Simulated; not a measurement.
# How TiTe2 absorbs and reflects light

Aim: the dielectric function of TiTe2, and the optical constants that follow from it.

Calculated with an electronic-structure code; DFT, PBEsol, plane-wave PAW, default files, scalar-relativistic, independent-particle optical response without local fields.

### Step 1. Set-up

It takes space group P-3m1 (No. 164, trigonal). The conventional cell has a = 3.777 Å, b = 3.777 Å, c = 6.498 Å, α = 90.00°, β = 90.00°, γ = 120.00°. Nearest to Te lie 3 Ti at 2.77 Å. Ti has 6 Te at 2.77 Å nearest. Farther neighbours and most contacts between anions are not listed.

Structure file:

```cif
data_structure
_symmetry_space_group_name_H-M 'P 1'
_symmetry_Int_Tables_number 1
_cell_length_a 3.7770
_cell_length_b 3.7770
_cell_length_c 6.4980
_cell_angle_alpha 90.000
_cell_angle_beta 90.000
_cell_angle_gamma 120.000
_cell_volume 80.28
loop_
_atom_site_label
_atom_site_type_symbol
_atom_site_fract_x
_atom_site_fract_y
_atom_site_fract_z
_atom_site_occupancy
Te1 Te 0.33333 0.66667 0.73720 1
Te2 Te 0.66667 0.33333 0.26280 1
Ti3 Ti 0.00000 0.00000 0.00000 1
```

### Step 2. Ground state and bands

First the ground state: is it a metal or has it a gap?

This step: DFT, PBEsol, plane-wave PAW, default files, scalar-relativistic, ground state.

input.yaml

```yaml
crystal:
  lattice:
    - [3.777, 0.0, 0.0]
    - [-1.8885, 3.2709779501, 0.0]
    - [0.0, 0.0, 6.498]
  atoms:
    - { symbol: Te, position: [0.3333333333, 0.6666666667, 0.7372] }
    - { symbol: Te, position: [0.6666666667, 0.3333333333, 0.2628] }
    - { symbol: Ti, position: [0.0, 0.0, 0.0] }
kpoints:
  mp_grid: { grid: [7, 7, 4] }
  band_path:
    path:
      - [[0.0, 0.0, 0.0], [0.5, 0.0, 0.0], [0.33333333, 0.33333333, 0.0], [0.0, 0.0, 0.0], [0.0, 0.0, 0.5], [0.5, 0.0, 0.5], [0.33333333, 0.33333333, 0.5], [0.0, 0.0, 0.5]]
      - [[0.5, 0.0, 0.5], [0.5, 0.0, 0.0]]
      - [[0.33333333, 0.33333333, 0.0], [0.33333333, 0.33333333, 0.5]]
    npoints: 5
scf:
  occupations: { method: fermi_dirac, width: 0.05 }
  n_extra_bands: 7
hamiltonian:
  xc: pbesol
  pseudopotentials: { kind: paw }
output:
  forces: true
  stress: true
  populations: true
  write_bands: true
```

Launch:

```
> dft run input.yaml --threads 4 --pin off --max-ram 8192MiB --backend cpu --events-out ev --progress --plain --runs-dir out
```

Numbers of over 12 decimals in the logs are rounded to 6 here.

Output:

```text
scf.n_extra_bands = 7 over 22 filled bands (N_el = 44.0): the run solves 29 bands
Engine: dft, x86_64-unknown-linux-gnu
Pseudopotentials: kind: paw
Pseudopotential: Te, paw, valence charge 16, recommended cutoff 420 eV (normal), Te.paw
Pseudopotential: Ti, paw, valence charge 12, recommended cutoff 420 eV (normal), Ti.paw
Functional definition: PBEsol
  exchange = pbesol_x
  correlation = pbesol_c
Crystal: 3 atoms, lattice volume = 80.279 Å³
Basis set: ecut = 420 eV, 1581 PW (Γ), exchange–correlation on 54×54×90 points (8 copies of the dense FFT grid, shifted against one another)
Bands: 29, of which v1, the nominal top of the filled ones, is band 22 counted from 1 (21 counted from 0)
Symmetry: 12 space group operations
Space group: P-3m1 (ITA 164), of the structure as read, at distance tolerance 4.3e-5 Å
k-points: 28 of 196
Non-local potential: Te, projectors of the file, l = 0: 2, l = 1: 2, l = 2: 2, l = 3: 2
Non-local potential: Ti, projectors of the file, l = 0: 3, l = 1: 2, l = 2: 3, l = 3: 1
PAW form: soft (Blöchl's): semilocal exchange-correlation on the pseudo side does not see the compensation charge
PAW frozen core: Te, regenerated for the run's functional, and the local potential with it (the file was generated under x = pbe(κ = 0.804, μ = 0.219515), c = pbe(β = 0.066725))
PAW frozen core: Ti, regenerated for the run's functional, and the local potential with it (the file was generated under x = pbe(κ = 0.804, μ = 0.219515), c = pbe(β = 0.066725))
PAW one-centre angular grid: Te, 590 points (default); XC on 64 Gauss nodes
PAW one-centre angular grid: Ti, 590 points (default); XC on 64 Gauss nodes
Initial density: superposition of atomic densities (neutral atoms: chi_scale 0, normalization atom), corrected by the library's trained network
Initial wavefunctions: pseudopotential atomic-orbital guess
Functional: x = pbesol(κ = 0.804, μ = 0.123457), c = pbesol(β = 0.046)
SCF iter   1: F=—  HF=-16279.071024 eV  |F-HF|=—  |Δ(HF+E_count)|=         —  Δρ=6.86e-3  dr2=5.57e-2  ethr=1.77e-3  ⟨swp⟩=6.5  Hψ=3742  notcnv=0
preconditioner: auto → LDOS  [metal: Δε(μ)=0.103 eV  Ē_g=7.514 eV  σ=0.050 eV  W_gap=0.44  n_scr=22 (ndim 8)  ℏωp=16.6 eV  f_vac=0.014  D(μ)=1.25/eV (n_scr^D=2)  β→1.0]
SCF iter   2: F=—  HF=-16279.072325 eV  |F-HF|=—  |Δ(HF+E_count)|=   1.30e-3  Δρ=8.00e-3  dr2=9.34e-2  ethr=1.27e-4  ⟨swp⟩=2.8  Hψ=1549  notcnv=0  defer=22
SCF iter   3: F=—  HF=-16279.062693 eV  |F-HF|=—  |Δ(HF+E_count)|=   9.63e-3  Δρ=1.05e-3  dr2=2.33e-3  ethr=1.27e-4  ⟨swp⟩=2.2  Hψ=1037  notcnv=0  defer=22
SCF iter   4: F=—  HF=-16279.062505 eV  |F-HF|=—  |Δ(HF+E_count)|=   1.88e-4  Δρ=2.39e-4  dr2=5.32e-5  ethr=5.30e-6  ⟨swp⟩=2.0  Hψ=898  notcnv=0  defer=22
SCF iter   5: F=—  HF=-16279.062464 eV  |F-HF|=—  |Δ(HF+E_count)|=   4.01e-5  Δρ=6.11e-5  dr2=7.04e-6  ethr=1.21e-7  ⟨swp⟩=2.0  Hψ=1379  notcnv=0  defer=22
SCF iter   6: F=—  HF=-16279.062463 eV  |F-HF|=—  |Δ(HF+E_count)|=   1.02e-6  Δρ=1.63e-5  dr2=1.19e-7  ethr=1.60e-8  ⟨swp⟩=2.0  Hψ=1287  notcnv=0  defer=22
SCF iter   7: F=-16279.062463 eV  HF=-16279.062463 eV  |F-HF|=2.27e-9  |Δ(HF+E_count)|=   3.13e-8  Δρ=4.19e-6  dr2=1.05e-8  ethr=2.27e-10  ⟨swp⟩=8.5  Hψ=3273  notcnv=0
SCF 1 converged in 7 iterations: F = -16279.062463 eV  dr2 = 1.05e-8
  greatest PAW one-centre occupation: 0.999 electrons in one spin orbital (limit 2), on the Ti atom at site 2 (counted from 0), in its partial waves of l = 0
NSCF: frozen V_eff on 48 k-points
SCF converged after 7 iterations
Free energy (F): -16279.062463 eV
Harris-Foulkes:  -16279.062463 eV  (|F-HF|=2.27e-9)
Internal energy: -16279.051260 eV  (E = F + TS)
E sigma→0 (E₀):  -16279.056861 eV
Entropy (-TS):   -0.011204 eV (-3.735 meV/atom)
Fermi energy:    10.096396 eV
--- Per-component energies (eV) ---
  E_band       = -672.066448
  E_kinetic    = 633.359679
  E_local      = -3439.028853  (includes V_loc(G=0)·N_el)
  E_nonlocal   = -605.898644
  E_hartree    = 2000.691405
  E_xc         = -343.880236
  E_vxc        = -330.461103  (∫ρ·V_xc dr)
  E_paw        = -10192.241703  (= ΣΔE_a)
  E_vpaw       = -931.423853  (= ΣTr[D̂ρ^β])
  E_aug_tail   = -0.000232  (compensation charges beyond the density's cutoff)
  E_ewald      = -4332.941691
  E_core_change = 0.889015  (= ΣΔE_core)
  E_smearing   = -0.011204  (= −TS)
  E_closure    = -0.000000  (closes the sum)
  Σ components = -16279.062463   (vs F -16279.062463, Δ=0.00e0)
--- Forces (eV/Å), atoms counted from 1 ---
  atom   1  Te     0.00000000    -0.00000000     0.15253769
  atom   2  Te    -0.00000000     0.00000000    -0.15253769
  atom   3  Ti     0.00000000    -0.00000000     0.00000000
  max |Σ_I F_I| component: 2.31e-18 eV/Å
--- Stress (GPa, compression-positive) ---
       -2.412752      -0.000000      -0.000000
        0.000000      -2.412752      -0.000000
       -0.000000       0.000000      -2.080674
  P = ⅓ Tr σ = -2.3021 GPa (-23.021 kbar)
--- Band table (eV; the first three rows and the last of 28) ---
  k-point 0: bands = [... 18 lower, 8.4650, 10.4569, 10.5251, 10.5251, 10.7124, 11.2105, 11.2105, 13.2071, ... 3 higher]
  k-point 1: bands = [... 18 lower, 8.5001, 9.0995, 10.5191, 10.5191, 11.0428, 11.0428, 11.0648, 13.4298, ... 3 higher]
  k-point 2: bands = [... 18 lower, 8.5375, 8.5375, 10.5140, 10.5140, 10.8923, 10.8923, 11.1346, 13.6417, ... 3 higher]
  k-point 27: bands = [... 18 lower, 6.9189, 7.1592, 8.3816, 8.5045, 10.9385, 11.0342, 11.3628, 12.7438, ... 3 higher]
--- Löwdin populations: 3 sites ---
  site symbol       q [e]
     0     Te     16.1594
     1     Te     16.1594
     2     Ti     11.4899
  spilling = 0.004349 (of n_electrons = 44.000000)
```

Wall time 3.2 s (4 threads of Intel Xeon at 2.70GHz, shared host); peak memory 0.45 GiB; 10 s of CPU time.

The column dr2 measures how far the density is from self-consistency, as an energy; F and HF (Harris–Foulkes) agree once it is small.

Numbers from this step:

* free energy: -16279.0625 eV
* Fermi energy: 10.10 eV
* electrons: 44
* symmetry operations: 12
* pressure: -2.302 GPa
* volume: 80.28 Å³
* gap on the path: 0 eV

There are states at the Fermi level within the smearing, so the occupations stay smeared and the carriers get a Drude term. The cell is left with a pressure of -2.3 GPa and forces up to 0.15 eV/Å, as it stands unrelaxed at this level.

Electronic bands along the path, in eV, zero at the Fermi level; # counts the bands kept:

```tsv
point	#5	#6	#7	#8	#9	#10	#11	#12
Γ	-1.63	0.36	0.43	0.43	0.62	1.11	1.11	3.11
0.40 of the way	-1.69	-1.59	-0.40	-0.10	0.27	1.12	1.32	2.85
M	-2.69	-2.37	-1.70	-1.10	0.04	1.19	1.50	2.44
0.60 of the way	-2.88	-2.61	-2.24	-2.03	0.90	1.29	1.45	2.27
K	-3.64	-2.33	-2.31	-2.31	0.99	1.46	1.46	2.11
0.40 of the way	-3.38	-2.19	-1.80	-1.03	0.56	1.38	1.51	2.09
Γ	-1.63	0.36	0.43	0.43	0.62	1.11	1.11	3.11
0.40 of the way	-1.61	-0.64	0.42	0.42	0.93	1.00	1.00	3.27
A	-1.56	-1.56	0.42	0.42	0.80	0.80	1.04	3.54
0.40 of the way	-1.75	-1.57	-1.39	-0.43	0.42	1.42	1.73	2.20
L	-2.37	-1.98	-0.94	-0.57	-0.25	1.18	1.48	2.66
0.40 of the way	-2.45	-2.33	-1.50	-1.18	0.29	1.22	1.40	2.43
H	-3.66	-3.20	-1.66	-1.66	1.00	1.02	1.02	3.05
0.60 of the way	-2.02	-1.45	-1.36	-1.05	0.63	1.23	1.83	2.29
A	-1.56	-1.56	0.42	0.42	0.80	0.80	1.04	3.54
jump to L	-2.37	-1.98	-0.94	-0.57	-0.25	1.18	1.48	2.66
0.40 of the way	-2.50	-1.91	-1.45	-0.73	-0.07	1.18	1.49	2.90
M	-2.69	-2.37	-1.70	-1.10	0.04	1.19	1.50	2.44
jump to K	-3.64	-2.33	-2.31	-2.31	0.99	1.46	1.46	2.11
0.40 of the way	-3.81	-2.57	-2.06	-2.06	0.99	1.27	1.27	2.43
H	-3.66	-3.20	-1.66	-1.66	1.00	1.02	1.02	3.05
```

### Step 3. Spectrum

With the density converged, the vertical transitions are summed over the zone.

This step: DFT, PBEsol, plane-wave PAW, default files, scalar-relativistic, independent-particle optical response without local fields.

input.yaml, the sections that differ from step 2:

```yaml
kpoints:
  mp_grid: { grid: [10, 10, 5] }
scf:
  occupations: { method: fermi_dirac, width: 0.05 }
output:
  optics:
    e_range: [0, 14]
    de: 0.05
    sigma: 0.1
    drude_damping: 0.05
    nscf_kmesh: { grid: [9, 9, 5] }
    bands: { spectra_wanted_up_to: 14 }
# crystal, hamiltonian: as in step 2
```

Output:

```text
[...]
Crystal: 3 atoms, lattice volume = 80.279 Å³
Basis set: ecut = 420 eV, 1581 PW (Γ)
Bands: 27, of which v1, the nominal top of the filled ones, is band 22 counted from 1 (21 counted from 0)
Symmetry: 12 space group operations
[...]
k-points: 58 of 500
[...]
SCF iter   1: F=—  HF=-16279.069580 eV  |F-HF|=—  |Δ(HF+E_count)|=         —  Δρ=6.89e-3  dr2=5.87e-2  ethr=1.77e-3  ⟨swp⟩=6.0  Hψ=7018  notcnv=0
[...]
SCF iter  10: F=-16279.061232 eV  HF=-16279.061232 eV  |F-HF|=3.64e-12  |Δ(HF+E_count)|=    0.00e0  Δρ=1.77e-8  dr2=2.50e-13  ethr=1.00e-12  ⟨swp⟩=2.9  Hψ=3369  notcnv=0
SCF 1 converged in 10 iterations: F = -16279.061232 eV  dr2 = 2.50e-13
[...]
NSCF: frozen V_eff on 50 k-points
output.optics: what the bands over the 53 summed would add to eps1, eps2 and the energy-loss function is held between a lower and an upper bound (7 Lanczos steps). eps1, eps2 and their loss function (loss_summed_bands) are given on every row as the summed bands alone make them. Along an axis, on a row where the two bounds hold the loss function to about 1 % of the greater of itself and 0.5 % of |1/eps|, its cell (loss_completed) is given, with the completed eps1 and eps2 that it is formed of (a cell that is left empty reads nan in the table and null in the record). The two bounds hold it so along every axis on all 280 rows up to 14.000 eV. [rest of the remark cut]
SCF converged after 10 iterations
Free energy (F): -16279.061232 eV
[...]
Internal energy: -16279.050034 eV  (E = F + TS)
E sigma→0 (E₀):  -16279.055633 eV
Entropy (-TS):   -0.011198 eV (-3.733 meV/atom)
Fermi energy:    10.139116 eV
[...]
--- Band table (eV; the first three rows and the last of 58) ---
  k-point 0: bands = [... 18 lower, 8.4616, 10.4604, 10.5240, 10.5240, 10.7143, 11.2088, 11.2088, 13.2058, ... 1 higher]
  k-point 1: bands = [... 18 lower, 8.4856, 9.4618, 10.5197, 10.5197, 11.0280, 11.0908, 11.0908, 13.3611, ... 1 higher]
  k-point 2: bands = [... 18 lower, 8.5267, 8.5267, 10.5136, 10.5136, 10.9188, 10.9188, 11.1291, 13.5998, ... 1 higher]
  k-point 57: bands = [... 18 lower, 6.6506, 7.1656, 8.3063, 8.4650, 10.9866, 11.0941, 11.3110, 12.7531, ... 1 higher]
```

Run time: 4.3 min. Hardware: 4 threads; peak memory 1.2 GiB.

Read-outs, printed or worked out from the files:

| Property | Result |
| --- | --- |
| main peak of the optical conductivity above 1 eV, first axis | 7.200 eV |
| Drude plasma energy, first axis | 3.490 eV |
| bands summed | 53 |
| spectra valid up to | 20.90 eV |
| program's estimate of the k-sum error in Im epsilon | 0.05 % |
| electrons in the f-sum | 25.48 |

The Im ε has structure finer than the step of the table below, so its rows give means over 0.5 eV, whole bins alone (the curve runs from 0.3 to 14 eV). Peaks (eV: height): E ∥ x or y 0.65: 48.7; E ∥ z 2.80: 17.4, 6.75: 8.20.

Im ε against photon energy; means over each step:

```tsv
photon energy (eV)	E ∥ x or y	E ∥ z
1.0	37.7	9.28
1.5	14.0	10.6
2.0	12.3	10.9
2.5	10.6	13.5
3.0	11.0	16.2
3.5	10.4	14.5
4.0	9.67	10.5
4.5	8.02	8.93
5.0	5.93	7.40
5.5	4.40	7.28
6.0	3.19	5.54
6.5	4.63	7.33
7.0	6.96	7.79
7.5	7.10	5.78
8.0	5.91	4.54
8.5	4.16	4.19
9.0	3.65	3.88
9.5	3.15	3.16
10.0	2.35	2.46
10.5	1.87	2.08
11.0	1.64	1.82
11.5	1.63	1.55
12.0	1.57	1.31
12.5	1.21	0.935
13.0	1.04	0.819
13.5	0.892	0.724
```

The Re ε by photon energy:

```tsv
photon energy (eV)	E ∥ x or y	E ∥ z
0.5	1.22	-8.12
1.0	-4.58	11.1
1.5	-6.69	10.9
2.0	2.16	11.2
2.5	2.24	11.5
3.0	1.23	5.22
3.5	2.30	1.59
4.0	-0.542	-1.18
4.5	-2.36	-0.753
5.0	-1.43	0.553
5.5	-1.46	-0.942
6.0	1.00	0.948
6.5	2.49	1.29
7.0	2.00	-1.21
7.5	-0.626	-2.80
8.0	-2.04	-2.05
8.5	-2.57	-1.95
9.0	-1.78	-2.06
9.5	-2.40	-2.27
10.0	-2.01	-2.14
10.5	-1.76	-1.84
11.0	-1.27	-1.65
11.5	-1.08	-1.51
12.0	-1.22	-1.51
12.5	-1.14	-1.26
13.0	-0.971	-0.973
13.5	-0.954	-0.839
14.0	-0.772	-0.673
```

Table of refractive index n and extinction k by photon energy:

```tsv
photon energy (eV)	n, E ∥ x or y	k, E ∥ x or y	n, E ∥ z	k, E ∥ z
0.5	4.10	3.95	2.15	3.57
1.0	4.10	4.63	3.55	1.25
1.5	1.91	3.22	3.61	1.46
2.0	2.78	2.36	3.66	1.49
2.5	2.47	1.97	3.80	1.73
3.0	2.48	2.22	3.34	2.43
3.5	2.54	2.04	2.83	2.53
4.0	2.09	2.22	2.07	2.33
4.5	1.69	2.28	2.04	2.22
5.0	1.50	1.92	1.95	1.80
5.5	1.27	1.75	1.83	2.07
6.0	1.43	1.02	1.74	1.44
6.5	1.95	1.14	2.09	1.76
7.0	2.16	1.63	1.85	2.15
7.5	1.78	1.95	1.31	2.13
8.0	1.44	2.03	1.18	1.86
8.5	1.06	1.92	1.16	1.81
9.0	1.08	1.72	1.06	1.78
9.5	0.886	1.79	0.906	1.76
10.0	0.730	1.60	0.747	1.64
10.5	0.629	1.47	0.682	1.52
11.0	0.624	1.29	0.639	1.43
11.5	0.654	1.23	0.565	1.35
12.0	0.626	1.27	0.484	1.32
12.5	0.506	1.18	0.386	1.19
13.0	0.479	1.10	0.392	1.06
13.5	0.435	1.07	0.367	0.987
14.0	0.347	0.945	0.363	0.897
```

Values under 1 per cm are given as 1. Absorption coefficient against photon energy:

```tsv
photon energy (eV)	E ∥ x or y (1/cm)	E ∥ z (1/cm)
0.500	2.0e5	1.8e5
1.000	4.7e5	1.3e5
1.500	4.9e5	2.2e5
2.000	4.8e5	3.0e5
2.500	5.0e5	4.4e5
3.000	6.8e5	7.4e5
3.500	7.2e5	9.0e5
4.000	9.0e5	9.5e5
4.500	1.0e6	1.0e6
5.000	9.7e5	9.1e5
5.500	9.8e5	1.2e6
6.000	6.2e5	8.8e5
6.500	7.5e5	1.2e6
7.000	1.2e6	1.5e6
7.500	1.5e6	1.6e6
8.000	1.6e6	1.5e6
8.500	1.7e6	1.6e6
9.000	1.6e6	1.6e6
9.500	1.7e6	1.7e6
10.000	1.6e6	1.7e6
10.500	1.6e6	1.6e6
11.000	1.4e6	1.6e6
11.500	1.4e6	1.6e6
12.000	1.5e6	1.6e6
12.500	1.5e6	1.5e6
13.000	1.4e6	1.4e6
13.500	1.5e6	1.4e6
14.000	1.3e6	1.3e6
```

The reflectivity at normal incidence has structure finer than the step of the table below, so its rows give means over 0.5 eV, whole bins alone (the curve runs from 0.3 to 14 eV). Peaks (eV: height): E ∥ x or y 1.25: 69.8, 4.45: 46.4, 8.30: 47.5, 9.60: 48.1; E ∥ z 3.80: 48.8, 5.55: 40.5, 7.40: 47.2, 12.40: 53.8.

Reflectivity at normal incidence against photon energy; means over each step:

```tsv
photon energy (eV)	E ∥ x or y (%)	E ∥ z (%)
1.0	66.8	36.2
1.5	57.8	38.4
2.0	43.3	38.9
2.5	39.8	42.0
3.0	41.6	45.9
3.5	40.2	46.4
4.0	42.8	44.5
4.5	44.3	41.2
5.0	40.1	36.5
5.5	37.3	39.3
6.0	21.1	31.0
6.5	22.8	34.2
7.0	32.0	42.3
7.5	39.0	46.2
8.0	43.6	42.9
8.5	46.2	41.6
9.0	41.6	43.3
9.5	46.6	46.9
10.0	47.3	48.1
10.5	47.1	47.0
11.0	41.9	46.5
11.5	38.7	47.3
12.0	40.9	50.1
12.5	44.7	53.1
13.0	43.6	49.2
13.5	46.2	48.1
```

Optical constants at common wavelengths, from n + ik = √ε:

```tsv
wavelength (nm)	n xy	k xy	R (%) xy	1/α xy	n z	k z	R (%) z	1/α z
1550	4.63	4.806	66.2	26 nm	2.93	1.463	33.3	84 nm
800	1.92	2.960	55.6	22 nm	3.61	1.444	38.1	44 nm
450	2.77	2.223	42.1	16 nm	3.83	2.225	45.8	16 nm
405	2.44	2.207	41.6	15 nm	3.26	2.430	45.8	13 nm
365	2.44	1.986	38.1	15 nm	2.98	2.537	46.5	11 nm
308	2.09	2.203	42.0	11 nm	2.07	2.284	43.4	11 nm
248	1.50	1.917	39.6	10 nm	1.95	1.805	34.8	11 nm
```

In reflection the computed colour is light grey: x = 0.315, y = 0.327, luminous reflectivity 42 %.

### Step 4. Summary of results

| Item | Value |
| --- | --- |
| gap on the path | 0 eV |
| main peak of the optical conductivity above 1 eV, first axis | 7.20 eV |
| Drude plasma energy, first axis | 3.49 eV |

**Reading.** At this level (PBEsol, independent particles) TiTe2 is a metal with a Drude plasma energy of 3.5 eV along x, 3.5 eV along y and 2.3 eV along z; it reflects 44 % at 550 nm for E ∥ x. Along x the bare Drude plasma energy is 3.5 eV; Re ε first rises through zero at 0.50 eV, far lower, because interband transitions screen the carriers. Im ε is 32 there, so the loss peak at that energy is weak. In reflection the computed colour is light grey: x = 0.315, y = 0.327, luminous reflectivity 42 %. In the base run ε includes the program's bounded estimate of what the bands above those summed add. The carriers' damping of 0.05 eV is typed, not computed; at 0.8 eV the carriers give 3 % of Im ε along the first axis; the rest comes from the sum over bands, which at low energy also holds close bands and the noise of the mesh. Spin-orbit coupling is left out although heavy atoms are present. The Fermi-Dirac width of 0.05 eV acts as an electron temperature of 580 K in the carriers' term.

[Logs are printed without paths, hosts, clocks, repeated set-up lines and the standing remarks that a program may print on its own settings, such as how far it seeks lower states.]

[Hosts, paths, dates, database ids (printed as entryN), source tags and the programs' standing remarks are cut or masked in the printed files.]
